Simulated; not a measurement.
**Where V_Mg puts its levels in the gap of MgF2 (P4_2/mnm)**

Charge states of V_Mg in MgF2 (P4_2/mnm), set against the band edges. Model: a cell of 96 host atoms with 1 Mg taken out.

Method: place-levels on PBEsol runs: charge-transition levels and formation energies with image-charge correction and potential alignment at the atomic sites; PAW set soft_1.

## Step 1: Starting point

The cell holds 95 atoms: 31 Mg and 64 F. Its edges and angles: a = 11.119 Å, b = 11.119 Å, c = 13.122 Å, α = 53.8°, β = 53.8°, γ = 72.3°. It derives from MgF2 (space group P4_2/mnm). Nearest the centre at fractional (0.500, 0.500, 0.500): F77 at 1.99 Å, F92 at 1.99 Å, F24 at 2.00 Å, F20 at 2.00 Å, F79 at 2.00 Å, F83 at 2.00 Å, Mg16 at 3.06 Å, Mg76 at 3.06 Å.

Screening for the image-charge correction: ε∞ = (2.03, 2.03, 2.06), ε0 = (5.73, 5.73, 4.84), from a response run on this crystal (DFPT, PBEsol) at that run's own cell.

The cell's shortest repeat is 11.1 Å.

## Step 2: Charge states

Levels follow from differences of total energies between charge states, each relaxed by itself.

Random displacements of about 0.05 Å break the site symmetry at the start, so that the relaxation can reach a distorted minimum if there is one. Forces are taken at one point at (¼, ¼, ¼). The cell holds 2 electrons more than the neutral one, with a uniform background that keeps it neutral on the whole.

The sampling was tested on the host first: at the k-points planned (1x1x1 shifted 0.25 0.25 0.25) its energy lies 0.000 eV an atom from the dense-mesh value, under the bound of 0.02 eV set for this test; that bounds the host's error, not the defect's.

One of the inputs; charge, spin and start change from state to state.

Contents of qm2.relax/input.yaml:

```yaml
crystal:
  lattice:
    - [0.0, 9.27873723, 6.12728237]
    - [9.27873723, 0.0, 6.12728237]
    - [9.27873723, 9.27873723, 0.0]
  atoms:
    - { symbol: Mg, position: [0.125, 0.125, 0.125] }
    - { symbol: Mg, position: [0.375, 0.375, 0.375] }
[... 11 atom lines left out ...]
    - { symbol: Mg, position: [0.375, 0.375, 0.875] }
[... 1 atom line left out ...]
    - { symbol: Mg, position: [0.25, 0.25, 0.75] }
[... 3 atom lines left out ...]
    - { symbol: F, position: [0.47326869, 0.27673131, 0.625] }
[... 3 atom lines left out ...]
    - { symbol: F, position: [0.27673131, 0.47326869, 0.625] }
[... 1 atom line left out ...]
    - { symbol: Mg, position: [0.375, 0.875, 0.375] }
[... 7 atom lines left out ...]
    - { symbol: F, position: [0.25, 0.75, 0.40173131] }
[... 2 atom lines left out ...]
    - { symbol: Mg, position: [0.125, 0.625, 0.625] }
[... 4 atom lines left out ...]
    - { symbol: F, position: [0.25, 0.75, 0.59826869] }
[... 7 atom lines left out ...]
    - { symbol: Mg, position: [0.875, 0.375, 0.375] }
[... 7 atom lines left out ...]
    - { symbol: F, position: [0.75, 0.25, 0.40173131] }
[... 2 atom lines left out ...]
    - { symbol: Mg, position: [0.625, 0.125, 0.625] }
[... 4 atom lines left out ...]
    - { symbol: F, position: [0.75, 0.25, 0.59826869] }
[... 6 atom lines left out ...]
    - { symbol: Mg, position: [0.625, 0.625, 0.125] }
[... 2 atom lines left out ...]
    - { symbol: Mg, position: [0.75, 0.75, 0.25] }
    - { symbol: F, position: [0.5, 0.5, 0.34826869] }
[... 1 atom line left out ...]
    - { symbol: F, position: [0.72326869, 0.52673131, 0.375] }
[... 3 atom lines left out ...]
    - { symbol: F, position: [0.52673131, 0.72326869, 0.375] }
[... 1 atom line left out ...]
    - { symbol: Mg, position: [0.625, 0.625, 0.625] }
[... 6 atom lines left out ...]
    - { symbol: F, position: [0.5, 0.5, 0.65173131] }
[... 2 atom lines left out ...]
    - { symbol: F, position: [0.77673131, 0.97326869, 0.625] }
  host:
    repeats: [2, 2, 2]
    atoms:
      - { symbol: Mg, position: [0.25, 0.25, 0.25] }
      - { symbol: Mg, position: [0.75, 0.75, 0.75] }
      # ... 10 more atoms of the perfect host
total_charge: -2
basis:
  ecutwfc: 420
  xc_grid: 2
hamiltonian:
  xc: pbesol
  pseudopotentials: { kind: paw, paw: { folder: soft_1 }, xc_functional: pbe }
kpoints:
  mp_grid: { grid: [1, 1, 1], shift: [0.25, 0.25, 0.25] }
scf:
  occupations: { method: fixed }
  max_iter: 80
output:
  forces: true
  charged_corrections:
    epsilon: [2.03, 2.03, 2.06]
    static_epsilon: [5.73, 5.73, 4.84]
    defect_position: [0.5, 0.5, 0.5]
relax:
  f_tol: 0.02
  max_steps: 80
  random_displacement: { amplitude: 0.05, seed: 5770 }
checkpoint:
  write: "../qm2.relax.run"
  compress: false
  write_wavefunctions: true
  write_every: 100000
```

Launch:

```sh
> dft run input.yaml --threads 8 --pin off --max-ram 15073MiB --backend cpu --events-out ev --progress --plain --runs-dir out
```

Defect states can disperse in a cell of this size, so the energy is taken again at a 2×2×2 shifted mesh, on the relaxed structure.

The run of this state that the levels use, under PBEsol:

Contents of qm2.point/input.yaml:

```yaml
crystal:
  checkpoint: "../qm2.relax.run"
  host: checkpoint
total_charge: -2
basis:
  ecutwfc: 420
  xc_grid: 2
hamiltonian:
  xc: pbesol
  pseudopotentials: { kind: paw, paw: { folder: soft_1 }, xc_functional: pbe }
kpoints:
  mp_grid: { grid: [2, 2, 2], shift: [0.5, 0.5, 0.5] }
scf:
  occupations: { method: fermi_dirac, width: 0.01 }
  max_iter: 80
output:
  forces: true
  eigenvalues: true
  charged_corrections:
    epsilon: [2.03, 2.03, 2.06]
    static_epsilon: [5.73, 5.73, 4.84]
    defect_position: [0.5, 0.5, 0.5]
  eigenstates: { localisation: true }
  populations: true
checkpoint:
  read: "../qm2.relax.run"
  write: "../qm2.point.run"
  compress: false
  write_wavefunctions: false
  write_every: 100000
```

Relaxations under PBEsol at one point at (¼, ¼, ¼); times on 8 threads of Arm Neoverse V1, shared host:

| charge | moment (μB) | occupations | outcome | steps | largest displacement against the far atoms (Å) | time |
| --- | --- | --- | --- | --- | --- | --- |
| −2 | 0 | fixed | converged | 5 | 0.26 | 75 s |
| −1 | 1 | fixed | converged | 6 | 0.20 | 7 min |
| 0 | 0 | fixed | not converged | - | - | 70 s |
| 0 | 0 | fermi-dirac | converged | 5 | 0.20 | 2.3 min |
| +1 | 1 | fixed | not converged | - | - | 3.4 min |
| +1 | 1 | fermi-dirac | converged | 8 | 0.21 | 13 min |
| 0 | 2 | fixed | converged | 4 | 0.20 | 4.8 min |

Single points under PBEsol at a 2×2×2 shifted mesh; times on 8 threads of Arm Neoverse V1, shared host:

| charge | moment (μB) | occupations | outcome | time |
| --- | --- | --- | --- | --- |
| −2 | 0 | fermi-dirac | converged | 98 s |
| −1 | 1 | fermi-dirac | converged | 7.8 min |
| 0 | 0 | fermi-dirac | converged | 2.8 min |
| +1 | 1 | fermi-dirac | converged | 8.1 min |
| 0 | 2 | fermi-dirac | converged | 8.5 min |

Distances (Å) from the ideal centre to the nearest atoms after relaxation with PBEsol:

| charge | moment (μB) | 1. | 2. | 3. | 4. | 5. | 6. |
| --- | --- | --- | --- | --- | --- | --- | --- |
| −2 | 0 | F 2.07 | F 2.08 | F 2.26 | F 2.26 | F 2.27 | F 2.27 |
| −1 | 1 | F 2.04 | F 2.04 | F 2.20 | F 2.20 | F 2.20 | F 2.21 |
| 0 | 0 | F 2.03 | F 2.03 | F 2.20 | F 2.20 | F 2.21 | F 2.21 |
| 0 | 2 | F 2.00 | F 2.01 | F 2.19 | F 2.20 | F 2.20 | F 2.21 |
| +1 | 1 | F 2.01 | F 2.01 | F 2.19 | F 2.19 | F 2.20 | F 2.21 |

## Step 3: Placing the levels, PBEsol

A charged cell interacts with its images and the background, and its potential has another zero than the host's. place-levels removes the first by a point-charge model, screened by the static dielectric constant since the ions have relaxed around the charge, and the second by comparing potentials at atoms far from the defect.

The host is a run of the defect-free crystal in the same cutoffs, grids and k-points, so that basis and sampling errors cancel in part in the differences. Its band edges come from a run of the primitive cell that searches the zone for them. The host is run in a cell of 48 atoms on a matching mesh. Chemical potentials are energies per atom of Mg (hcp), run with the same functional and cutoff.

Contents of levels.point.yaml:

```yaml
host:
  run: host.point.run
  levels_from: { run: edges.point.run }
states: [qm2.point.run, qm1_M1.point.run, q0.point.run, qp1_M1.point.run, q0_M2.point.run]
geometry_from:
  qm2.point.run: qm2.relax.run
  qm1_M1.point.run: qm1_M1.relax.run
  q0.point.run: q0.relax_smeared.run
  qp1_M1.point.run: qp1_M1.relax_smeared.run
  q0_M2.point.run: q0_M2.relax.run
  host.point.run: host.relax.run
chemical_potentials:
  Mg:
    energy: -1912.054729
    dataset: "<sha256 of the dataset>"
epsilon: [2.03, 2.03, 2.06]
static_epsilon: [5.73, 5.73, 4.84]
vertical:
  - { from: qm2.point.run, to: qm2.point_neutral.run }
  - { from: qm1_M1.point.run, to: qm1_M1.point_neutral.run }
  - { from: qp1_M1.point.run, to: qp1_M1.point_neutral.run }
```

Launch:

```sh
> dft place-levels levels.point.yaml -- --threads 8 --pin off --max-ram 15073MiB
```

Numbers of over 12 decimals in the logs are rounded to 6 here.

Log:

```text
[... repeated set-up lines and file paths are left out, and long positions are rounded to six places ...]
(+1/0) 0.000 eV above the valence edge (-0.356 eV without the band-filling correction), 6.887 eV under the conduction edge
(0/-1) 0.493 eV above the valence edge, 6.394 eV under the conduction edge
(-1/-2) 1.619 eV above the valence edge, 5.268 eV under the conduction edge
formation energy of charge +1: +13.219 eV with the Fermi level at the valence edge
formation energy of charge 0: +13.219 eV with the Fermi level at the valence edge
formation energy of charge -1: +13.712 eV with the Fermi level at the valence edge
formation energy of charge -2: +15.332 eV with the Fermi level at the valence edge
vertical -2 to 0: no energy, since no alignment is typed
  the change from vertical[0].from (qm2.point.run) to vertical[0].to (qm2.point_neutral.run): by its potential at epsilon [2.03, 2.03, 2.06] it stands at 0.500 0.501 0.500, with an rms radius of about 4.2 Å (2.4 2.4 2.6 Å across the planes of the cell's [...]
vertical -1 to 0: no energy, since no alignment is typed
  the change from vertical[1].from (qm1_M1.point.run) to vertical[1].to (qm1_M1.point_neutral.run): by its spins about the atoms it stands at 0.500 0.500 0.500, with an rms radius of about 3.0 Å (1.6 1.6 1.8 Å across the planes of the cell's vectors); [...]
vertical +1 to 0: no energy, since no alignment is typed
  the change from vertical[2].from (qp1_M1.point.run) to vertical[2].to (qp1_M1.point_neutral.run): by its potential at epsilon [2.03, 2.03, 2.06] it stands at 0.540 0.502 0.468, with an rms radius of about 4.9 Å (2.9 2.7 3.0 Å across the planes of the cell's [...]
  edges by pbesol of host.levels_from (edges.point.run), its mesh sampled to repeats of 27.57 Å (the valence edge +0.037 eV and the conduction edge -0.220 eV from those of the host's own run), gap 6.887 eV; the host is sampled to repeats of 22.24 Å
  the defect's cells are sampled to repeats of 22.24 Å, like sampling
  charge +1: -110650.9382 eV with its correction of -0.019 eV, at epsilon [5.73, 5.73, 4.84], aligned at sites: -0.3961 eV, mean over 37 atomic sites at or beyond 5.56 Å from the defect at [0.5000, 0.5000, 0.5000], with +0.000000 for the charge's moments and [...]
  states[3] (qp1_M1.point.run): levels filled in part (TS 0.011 eV): its energy is of no whole electron's
  charge 0: +0.000 eV for its dipole among its images, +0.000 omitted
  states[4] (q0_M2.point.run): levels filled in part (TS 0.009 eV): its energy is of no whole electron's
  charge -1: -110646.3909 eV with its correction of +0.592 eV, at epsilon [5.73, 5.73, 4.84], aligned at sites: -0.2146 eV, mean over 37 atomic sites at or beyond 5.56 Å from the defect at [0.5000, 0.5000, 0.5000], with -0.002164 for the charge's moments and [...]
  states[1] (qm1_M1.point.run): levels filled in part (TS 0.010 eV): its energy is of no whole electron's
  charge -2: -110642.5668 eV with its correction of +1.881 eV, at epsilon [5.73, 5.73, 4.84], aligned at sites: -0.1863 eV, mean over 37 atomic sites at or beyond 5.56 Å from the defect at [0.5000, 0.5000, 0.5000], with -0.003722 for the charge's moments and [...]
  charge 0: states[2] (q0.point.run) stands 0.137 eV higher, with a moment of 0.00 μB against 2.00
  states[2] (q0.point.run): levels filled in part (TS 0.021 eV): its energy is of no whole electron's
  of states[3] (qp1_M1.point.run): it parts from the run at its places by a charge that spreads by about 3 Å along one vector (1.6 Å or more is wide), by its potential at epsilon [2.03, 2.03, 2.06], taken for that of held ions (one typed too small widens it), [...]
  of states[1] (qm1_M1.point.run): it parts from the run at its places by a charge that spreads by about 1.8 Å along one vector (1.6 Å or more is wide), by the spins about the atoms, where the cell does not tell a trapped carrier from a band state. [...]
  of states[0] (qm2.point.run): it parts from the run at its places by a charge that spreads by about 2.6 Å along one vector (1.6 Å or more is wide), by its potential at epsilon [2.03, 2.03, 2.06], taken for that of held ions (one typed too small widens it), [...]
  of vertical[0].from (qm2.point.run): it parts from the run at its places by a charge that spreads by about 2.6 Å along one vector (1.6 Å or more is wide), by its potential at epsilon [2.03, 2.03, 2.06], taken for that of held ions (one typed too small [...]
  vertical[0].to (qm2.point_neutral.run): levels filled in part (TS 0.015 eV): its energy is of no whole electron's
  vertical[1].from (qm1_M1.point.run): levels filled in part (TS 0.010 eV): its energy is of no whole electron's
  of vertical[1].from (qm1_M1.point.run): it parts from the run at its places by a charge that spreads by about 1.8 Å along one vector (1.6 Å or more is wide), by the spins about the atoms, where the cell does not tell a trapped carrier from a band state. [...]
  vertical[1].to (qm1_M1.point_neutral.run): levels filled in part (TS 0.019 eV): its energy is of no whole electron's
  vertical[2].from (qp1_M1.point.run): levels filled in part (TS 0.011 eV): its energy is of no whole electron's
  of vertical[2].from (qp1_M1.point.run): its moments are held at its close (magnetization.spin_locking), by a field of 0.034 eV a Bohr magneton, and its energy and levels are of the state that this holds: a run that lets them go can end lower; [...]
  vertical[2].to (qp1_M1.point_neutral.run): levels filled in part (TS 0.022 eV): its energy is of no whole electron's
```

Wall time 0.73 s (8 threads of Arm Neoverse V1, shared host).

Levels between the charges placed, in eV above the valence top:

|  | gap (eV) | (+1/0) | (0/−1) | (−1/−2) |
| --- | --- | --- | --- | --- |
| PBEsol | 6.89 | 0.00 | 0.49 | 1.62 |

Corrections by state:

| charge | moment (μB) | image terms and alignment (eV) | band filling (eV) | ε used | over the lowest of its charge, as the program ranks them, band filling apart (eV) |
| --- | --- | --- | --- | --- | --- |
| +1 | 1.0 | -0.019 | -0.356 | principal values (4.84, 5.73, 5.73) | 0.000 |
| 0 | 2.0 | 0.000 | - | - | 0.000 |
| −1 | 1.0 | 0.592 | - | principal values (4.84, 5.73, 5.73) | 0.000 |
| −2 | 0.0 | 1.881 | - | principal values (4.84, 5.73, 5.73) | 0.000 |
| 0 | 0.0 | 0.000 | - | - | 0.137 |

The charged structures listed were also run neutral, and place-levels reads from each pair, by the potential or the spins, how wide the charge is by which they differ; that can be the carrier of either run.

| charge | rms radius (Å) | spread where it is widest against the cell (Å) | wide from (Å) | reading |
| --- | --- | --- | --- | --- |
| +1 | 4.9 | 3.00 | 1.55 | wide |
| −1 | 3.0 | 1.84 | 1.55 | wide |
| −2 | 4.2 | 2.64 | 1.55 | wide |

The neutral runs of these pairs need not share the spin of the lowest neutral state, and very wide values only mean spread over the cell.

From the program's caveats on the states, each cut to its opening words:

- charge +1 (1 μB): it parts from the run at its places by a charge that spreads by about 3 Å along one vector (1.6 Å or more is wide), by its potential at epsilon [2.03, 2.03, [...]
- charge +1 (1 μB): a band-filling correction moves a carrier to the host's band edge, which changes its energy by -0.356 eV
- charge +1 (1 μB): its moments are held at its close (magnetization.spin_locking), by a field of 0.034 eV a Bohr magneton, and its energy and levels are of the state that this [...]
- charge −1 (1 μB): it parts from the run at its places by a charge that spreads by about 1.8 Å along one vector (1.6 Å or more is wide), by the spins about the atoms, where the [...]
- charge −1 (1 μB): its alignment with the host at atomic sites is doubtful: the mean over the far sites moves by -0.0501 eV from their farther parts to their nearer, more than [...]
- charge −2: it parts from the run at its places by a charge that spreads by about 2.6 Å along one vector (1.6 Å or more is wide), by its potential at epsilon [2.03, 2.03, [...]
- charge −2: its alignment with the host at atomic sites is doubtful: the mean over the far sites moves by -0.0660 eV from their farther parts to their nearer, more than [...]

The host's formation energy from the elements is -3.531 eV per atom; it sets how far the chemical potentials can move.

Limit set by the element alone; other compounds of these elements are not counted. Chemical potentials from the elements' reference states: F 0.00 eV, Mg -10.59 eV. Formation energies (F-rich), with the Fermi level at the valence top and at the conduction bottom (gap 6.89 eV):

| charge | at valence top (eV) | at conduction bottom (eV) | correction included (eV) |
| --- | --- | --- | --- |
| +1 | 2.63 | 9.51 | -0.37 |
| 0 | 2.63 | 2.63 | 0.00 |
| −1 | 3.12 | -3.77 | 0.59 |
| −2 | 4.74 | -9.04 | 1.88 |

```
Fermi level (eV)  lowest formation energy (eV)
            0.00                          2.63
            0.63                          2.49
            1.25                          1.87
            1.88                          0.99
            2.50                         -0.27
            3.13                         -1.52
            3.76                         -2.78
            4.38                         -4.03
            5.01                         -5.28
            5.64                         -6.53
            6.26                         -7.78
            6.89                         -9.04
```

Limit set by the element alone; other compounds of these elements are not counted. Chemical potentials from the elements' reference states: Mg 0.00 eV, F -5.30 eV. Formation energy by charge state (Mg-rich; gap 6.89 eV):

| charge | at valence top (eV) | at conduction bottom (eV) | correction included (eV) |
| --- | --- | --- | --- |
| +1 | 13.22 | 20.11 | -0.37 |
| 0 | 13.22 | 13.22 | 0.00 |
| −1 | 13.71 | 6.83 | 0.59 |
| −2 | 15.33 | 1.56 | 1.88 |

```
Fermi level (eV)  lowest formation energy (eV)
            0.00                         13.22
            0.63                         13.09
            1.25                         12.46
            1.88                         11.58
            2.50                         10.33
            3.13                          9.08
            3.76                          7.81
            4.38                          6.56
            5.01                          5.31
            5.64                          4.06
            6.26                          2.81
            6.89                          1.56
```

## Step 4: Results

- gap of the host: 6.89 eV (PBEsol)
- level (plus 1/0): 0.00 eV above the valence top (-0.36 eV above the valence top without the band-filling term)
- level (0/minus 1): 0.49 eV above the valence top
- level (minus 1/minus 2): 1.62 eV above the valence top
- lowest of the charges placed, just above the valence top (0.02 eV): 0
- lowest of the charges placed, just below the conduction bottom (0.02 eV): −2
- lowest formation energy at mid-gap of the charges run, F-rich: -2.15 eV
- lowest formation energy at mid-gap of the charges run, Mg-rich: 8.44 eV

What this shows: Of the charges placed (−2, −1, 0 and +1), the lowest changes at 0.49 eV (0/−1) and 1.62 eV (−1/−2) above the valence top, in a gap of 6.89 eV. (0/−1) lies nearer to a band edge than the share of the finite-size correction in it (0.59 eV), and that correction holds for a localised charge alone. Charges below −2 were not placed, so these runs say nothing of levels that involve them. States placed: +1 at 1 μB; 0 at 2 μB and 0 μB; −1 at 1 μB; −2 at 0 μB. Other spin states or structures, where not listed, weren't placed. The program finds carriers beyond a band edge of the host and adds a band-filling term at charge +1 (-0.36 eV); steps to such a charge show no bound level, and a defect level inside a band would be read the same way. Corrections reach 1.9 eV, so the cell is small for these charges and their levels are rough. The program doubts the alignment of potentials for at least one state, a sign that the cell is small. Limits: PBEsol makes the gap too small and tends to spread out bound carriers; where a gas molecule sets a chemical potential or the host's formation energy, its binding is uncorrected.

[Logs are printed without paths, hosts, clocks, repeated set-up lines and the standing remarks that a program may print on its own settings, such as how far it seeks lower states.]

[Hosts, paths, dates, database ids (printed as entryN), source tags and the programs' standing remarks are cut or masked in the printed files.]

[Where a table of states has a column of steps, it counts the stored structures, which are thinned; the runs took as many ionic steps or more.]

[A defect's name tells the site on which it was built; relaxed atoms can leave that site.]

[For some hosts the program warned that the k-mesh of the response run may be too coarse for force constants and the static dielectric constant; such warnings are not shown here.]
